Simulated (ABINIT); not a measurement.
# PbSe (Clausthalite): G0W0 with ABINIT, start to end, part 3 of 3

Wanted: ground state, empty states, screening and self-energy for PbSe (Clausthalite).

ABINIT 10.8.3; PBE and many-body steps on it, plane waves. Known limits of the many-body steps: not at the basis limit; model gap, bands may invert with spin-orbit coupling; screening runs away on this mesh; no spin-orbit coupling; coarse k mesh.

So far. Step 4 (Empty states on the mesh, 4×4×4 mesh, 167 bands): On this mesh the gap is 0.296 eV. Step 5 (Screening, 4×4×4 mesh, 153 bands, screening to 163.3 eV): Local fields lower ε∞ by 8 %. The value itself is an artefact of the mesh, where one narrow direct gap carries too much weight.

## (6) Self-energy, 4×4×4 mesh, 153 bands, screening to 163.3 eV

The self-energy is evaluated for the states that the input lists, and the levels follow from it, in one-shot runs by the linearised quasiparticle equation.

This step: G0W0 on PBE, plane waves, norm-conserving pseudopotentials.

run.abi reads:

```
acell 3*1.0 Angstrom
rprim 
  -0.000000000000 3.060650000000 3.060650000000
  3.060650000000 0.000000000000 3.060650000000
  3.060650000000 3.060650000000 -0.000000000000
ntypat 2
znucl 82 34
natom 2
typat 1 2
xred 
  0.000000000000 0.000000000000 0.000000000000
  0.500000000000 0.500000000000 0.500000000000
pp_dirpath "pseudos"
pseudos "Pb.upf, Se.upf"
ecut 48
ngkpt 4 4 4
nshiftk 1
shiftk 0 0 0
kptopt 1
chksymbreak 0
istwfk *1
occopt 1
irdwfk 1
optdriver 4
nband 153
gwcalctyp 0
ecutsigx 48
symsigma 1
nkptgw 2
kptgw 
  0.5000000000 0.0000000000 0.0000000000
  0.0000000000 0.0000000000 0.0000000000
bdgw 
  21 26
  21 26
ecuteps 6
irdscr 1
ppmodel 1
indata_prefix "in"
outdata_prefix "out"
tmpdata_prefix "tmp"
```

Started as:

```
$ OMP_NUM_THREADS=1 mpirun -n 4 abinit run.abi > log
```

Numbers of over 12 decimals in the logs are rounded to 6 here.

The log of the run:

```text
.Version 10.8.3 of ABINIT. v10.8.2 released Aug 2026.

 Symmetries : space group Fm -3 m (#225); Bravais cF (face-center cubic)
[... echo of the input left out ...]
== DATASET  1 ==================================================================
-   mpi_nproc: 4, omp_nthreads: 1 (-1 if OMP is not activated)

--- !DatasetInfo
iteration_state: {dtset: 1, }
dimensions: {natom: 2, nkpt: 8, mband: 153, nsppol: 1, nspinor: 1, nspden: 1, mpw: 6183, }
cutoff_energies: {ecut:  48.0, pawecutdg:  -1.0, }
electrons: {nelect:   4.60000000E+01, charge:   0.00000000E+00, occopt:   1.00000000E+00, tsmear:   1.00000000E-02, }

 SIGMA: Calculation of the GW corrections

 Based on a program developped by R.W. Godby, V. Olevano, G. Onida, and L. Reining.
 Incorporated in ABINIT by V. Olevano, G.-M. Rignanese, and M. Torrent.
.Using double precision arithmetic ; gwpc =  8

[... cell and pseudopotentials left out ...]
--------------------------------------------------------------------------------

 ==== K-mesh for the wavefunctions ====
 Number of points in the irreducible wedge :     8
[... list of points left out ...]
 Together with 48 symmetry operations and time-reversal symmetry
 yields    64 points in the full Brillouin Zone.

 ==== Q-mesh for screening function ====
 Number of points in the irreducible wedge :     8
[... list of points left out ...]
 Together with 48 symmetry operations and time-reversal symmetry
 yields    64 points in the full Brillouin Zone.

 vcoul_init : cutoff-mode = AUXILIARY_FUNCTION
 q-points for optical limit:   1
     1)      0.000010    0.000020    0.000030
 setmesh: FFT mesh size selected  =    54x   54x   54
          total number of points  =       157464

 Number of electrons calculated from density =   46.0000; Expected =   46.0000
 average of density, n =  0.118875
 r_s =    1.2617
 omega_plasma =   33.2584 [eV]

 === KS Band Gaps ===
  >>>> For spin  1
   Minimum direct gap =   0.2959 [eV], located at k-point      :   0.5000  0.0000  0.0000
   Fundamental gap    =   0.2959 [eV], Top of valence bands at :   0.5000  0.0000  0.0000
                                       Bottom of conduction at :   0.5000  0.0000  0.0000
 SIGMA fundamental parameters:
 PLASMON POLE MODEL  1
 number of plane-waves for SigmaX                 6183
 number of plane-waves for SigmaC and W            283
 number of plane-waves for wavefunctions          6183
 number of bands                                   153
 number of independent spin polarizations            1
 number of spinorial components                      1
 number of k-points in IBZ                           8
 number of q-points in IBZ                           8
 number of symmetry operations                      48
 number of k-points in BZ                           64
 number of q-points in BZ                           64
 number of frequencies for dSigma/dE                 9
 frequency step for dSigma/dE [eV]                0.25
 number of omega for Sigma on real axis              0
 max omega for Sigma on real axis  [eV]           0.00
 zcut for avoiding poles [eV]                     0.10

 EPSILON^-1 parameters (SCR file):
 dimension of the eps^-1 matrix on file            283
 dimension of the eps^-1 matrix used               283
 number of plane-waves for wavefunctions          6183
 number of bands                                   153
 number of q-points in IBZ                           8
 number of frequencies                               2
 number of real frequencies                          1
 number of imag frequencies                          1

 matrix elements of self-energy operator (all in [eV])

 Perturbative Calculation

--- !SelfEnergy_ee
iteration_state: {dtset: 1, }
kpoint     : [   0.500,    0.000,    0.000, ]
spin       : 1
KS_gap     :    0.296
QP_gap     :    0.345
Delta_QP_KS:    0.049
data: !SigmaeeData |
     Band     E0 <VxcDFT>   SigX SigC(E0)      Z dSigC/dE  Sig(E)    E-E0       E
       21   5.727 -13.877 -16.260   1.803   0.786  -0.272 -14.333  -0.456   5.270
       22   5.727 -13.877 -16.260   1.803   0.786  -0.272 -14.333  -0.456   5.270
       23   7.196 -14.437 -15.504   0.761   0.798  -0.253 -14.682  -0.245   6.951
       24   7.492 -10.428  -7.248  -3.420   0.813  -0.231 -10.623  -0.195   7.296
       25   8.899 -10.877  -7.330  -3.632   0.811  -0.234 -10.946  -0.069   8.830
       26   8.899 -10.877  -7.330  -3.632   0.811  -0.234 -10.946  -0.069   8.830

--- !SelfEnergy_ee
iteration_state: {dtset: 1, }
kpoint     : [   0.000,    0.000,    0.000, ]
spin       : 1
KS_gap     :    6.592
QP_gap     :    7.184
Delta_QP_KS:    0.592
data: !SigmaeeData |
     Band     E0 <VxcDFT>   SigX SigC(E0)      Z dSigC/dE  Sig(E)    E-E0       E
       21   5.319 -13.402 -15.941   1.935   0.784  -0.276 -13.875  -0.473   4.846
       22   5.319 -13.402 -15.941   1.935   0.784  -0.276 -13.875  -0.473   4.846
       23   5.319 -13.402 -15.941   1.935   0.784  -0.276 -13.875  -0.473   4.846
       24  11.911 -12.072  -7.231  -4.692   0.794  -0.259 -11.954   0.119  12.029
       25  11.911 -12.072  -7.231  -4.692   0.794  -0.259 -11.954   0.119  12.029
       26  11.911 -12.072  -7.231  -4.692   0.794  -0.259 -11.954   0.119  12.029

== END DATASET(S) ==============================================================
================================================================================

 -outvars: echo values of variables after computation  --------
           etotal      0.0000000000E+00
            nband         153
             nkpt           8
          spgroup         225
 [... the other variables as echoed above ...]

 Calculation completed.
```

It took 18 s on 4 MPI ranks of Intel Xeon 6975P-C (Granite Rapids), shared host; peak memory 1.7 GiB.

This step gave:

```yaml
g0w0_gap_on_the_points_computed: 0.3450 eV
starting_gap_on_the_mesh: 0.2961 eV
k_of_the_valence_top: 0.5, 0, 0
k_of_the_conduction_bottom: 0.5, 0, 0
z_at_the_valence_top: 0.798
z_at_the_conduction_bottom: 0.813
least_direct_g0w0_gap_on_the_computed_points: 0.3450 eV
```

The gap on the mesh goes from 0.30 eV to 0.35 eV, a correction of +0.05 eV.

Limits: finite bands, cutoff and mesh; model gap, bands may invert with spin-orbit coupling; no spin-orbit coupling; coarse k mesh. v1 is the top filled band, c1 the lowest empty one. The levels before and after the correction (eV, zero at the valence-band top of each column):

```csv
,conduction bottom,valence top
Kohn-Sham,0.30,0.00
G0W0,0.34,0.00
```

```csv
,level,energy (eV)
Kohn-Sham,(0.5 0 0) v3-v2,-1.469
Kohn-Sham,(0.5 0 0) v1,0.000
Kohn-Sham,(0.5 0 0) c1,0.296
Kohn-Sham,(0.5 0 0) c2-c3,1.703
G0W0,(0.5 0 0) v3-v2,-1.681
G0W0,(0.5 0 0) v1,0.000
G0W0,(0.5 0 0) c1,0.345
G0W0,(0.5 0 0) c2-c3,1.879
```

## (7) Where the time went

Times are wall times on 4 MPI ranks of Intel Xeon 6975P-C (Granite Rapids), shared host, good to a factor of about two.

```csv
step,time,share,memory (GiB)
ground state,26 s,11 %,0.45
bands along the symmetry lines,41 s,17 %,0.46
empty states on the mesh,66 s,28 %,0.5
screening,87 s,37 %,2.0
self-energy,18 s,8 %,1.7
```

## (8) Results

```json
{
 "PBE gap": "0.30 eV, direct",
 "G0W0 gap on the mesh": "0.35 eV",
 "GW settings": "4×4×4 mesh, 153 bands, screening to 163.3 eV, Godby-Needs plasmon pole",
 "known limits": "not at the basis limit; model gap, bands may invert with spin-orbit coupling; screening runs away on this mesh; no spin-orbit coupling; coarse k mesh"
}
```

G0W0 moves the gap on the mesh from 0.30 eV to 0.35 eV (+0.05 eV), with Z of 0.80 and 0.81 at the edges. Local fields lower the RPA ε∞ on this mesh from 117.04 to 107.14. Only 2 of the mesh's irreducible points were corrected, so a valley elsewhere could overtake. Bands and cutoff are finite, so the gap is not at the basis limit. The miss can reach some tenths of an eV and take either sign; the mesh is an error of its own. In the G0W0 run levels were corrected at 2 k points alone, so a gap called «on the mesh» is the least over those, and an edge elsewhere would be missed. The 4×4×4 mesh is coarse for this cell, which bears on the long-range parts of exchange and screening. Where an edge is built on 6p states of lead, bismuth or thallium, scalar-relativistic gaps usually stand too wide, by a few tenths to over one eV. With atoms this heavy and so narrow a gap, spin-orbit coupling can invert the bands. These scalar-relativistic gaps are then model values, not to be set against experiment, and a spin-orbit change taken from DFT can't simply be added. On this mesh the RPA ε∞ passes 90, more than nearly any semiconductor shows; a coarse mesh does this where one point with a narrow direct gap carries much weight. The screening is then too strong, and the G0W0 gap should not be taken as the material's.

[Paths, hosts, dates, memory and timing lines, banners, echoed tables and standing remarks are left out of the program output.]

[Logs are printed without paths, hosts, clocks, repeated set-up lines and the standing remarks that a program may print on its own settings, such as how far it seeks lower states.]

[Runs of the session that timed out or met a known fault of the program may be left out.]

[Hosts, paths, dates, database ids (printed as entryN), source tags and the programs' standing remarks are cut or masked in the printed files.]

[G0W0 gaps are taken among the corrected bands and points alone; a level outside them can change the order at an edge.]

[Where the unnamed code stands beside ABINIT at settings called matched, ABINIT's density can come from a denser mesh and the files from another edition; pairs whose starting gaps differed by over 0.03 eV were left out, so agreement reads better than it is.]
